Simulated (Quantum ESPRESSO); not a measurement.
## AlN (P6_3mc): zone-centre phonons

Symmetry: P6_3mc, No. 186, hexagonal system. Conventional cell: a = 3.082 Å, b = 3.082 Å, c = 4.933 Å, α = 90.00°, β = 90.00°, γ = 120.00°. Nearest to Al lie 4 N at 1.87 to 1.88 Å. Nearest to N lie 4 Al at 1.87 to 1.88 Å. Farther neighbours and most contacts between anions are not listed.

* method: DFT LDA, scalar-relativistic, plane waves, PseudoDojo norm-conserving pseudopotentials
* program: Quantum ESPRESSO 7.5
* settings of one run: cutoff 92 Ry, 9×9×4 k-mesh, fixed occupations, response threshold 1.00e-18, field response on, q point (0, 0, 0)
* notes: The database entry behind the starting cell differs from later determinations by our own check (inner coordinate u about 0.002 short). These are harmonic frequencies at zero temperature: anharmonic shifts and linewidths and thermal expansion are left out.
* space group after relaxation: P6_3mc
* volume per atom: 10.1 Å³
* gap on the k-mesh: 4.49 eV
* highest optical zone-centre mode (no LO-TO term): 735.9 cm⁻¹
* lowest optical zone-centre mode: 241.6 cm⁻¹
* highest mode moved by the LO-TO term: 920.8 cm⁻¹
* mean high-frequency dielectric constant: 4.42
* largest Born charge in size (third of the trace): 2.56 e
* mean static dielectric constant: 8.38
* imaginary optical modes at the zone centre (no q mesh in this session): none

At the LDA level the optical modes of AlN (P6_3mc) at the zone centre (no LO-TO term) run from 242 to 736 cm⁻¹. Along the directions run, the highest mode that the macroscopic field moves lies at 921 cm⁻¹.

Wall times in the study that this comes from, which may hold more runs than are used here (LDA, AlN, 4 atoms), on shared hosts:

| program | run | k-mesh | cutoff | hardware | runs | wall time |
| --- | --- | --- | --- | --- | --- | --- |
| Quantum ESPRESSO's pw.x | SCF | 6×6×4 | 92 Ry | 8 MPI ranks of Arm Neoverse V1 | 1 | 3.7 s |
| Quantum ESPRESSO's pw.x | cell relaxation | 9×9×4 | 110 Ry | 8 MPI ranks of Arm Neoverse V1 | 1 | 38 s |
| Quantum ESPRESSO's pw.x | SCF | 9×9×4 | 92 Ry | 8 MPI ranks of Arm Neoverse V1 | 1 | 7.1 s |
| Quantum ESPRESSO's ph.x | phonons by linear response | 9×9×4 | 92 Ry | 8 MPI ranks of Arm Neoverse V1 | 1 | 2.1 min |
| Quantum ESPRESSO's dynmat.x | zone-centre modes, IR and Raman | 9×9×4 | 92 Ry | 1 thread of Arm Neoverse V1 | 4 | 0.45 s each |

Each time is that of one step. Some steps read the files of earlier runs, which need not all be listed here.

[Hosts, paths, dates, database ids (printed as entryN), source tags and the programs' standing remarks are cut or masked in the printed files.]
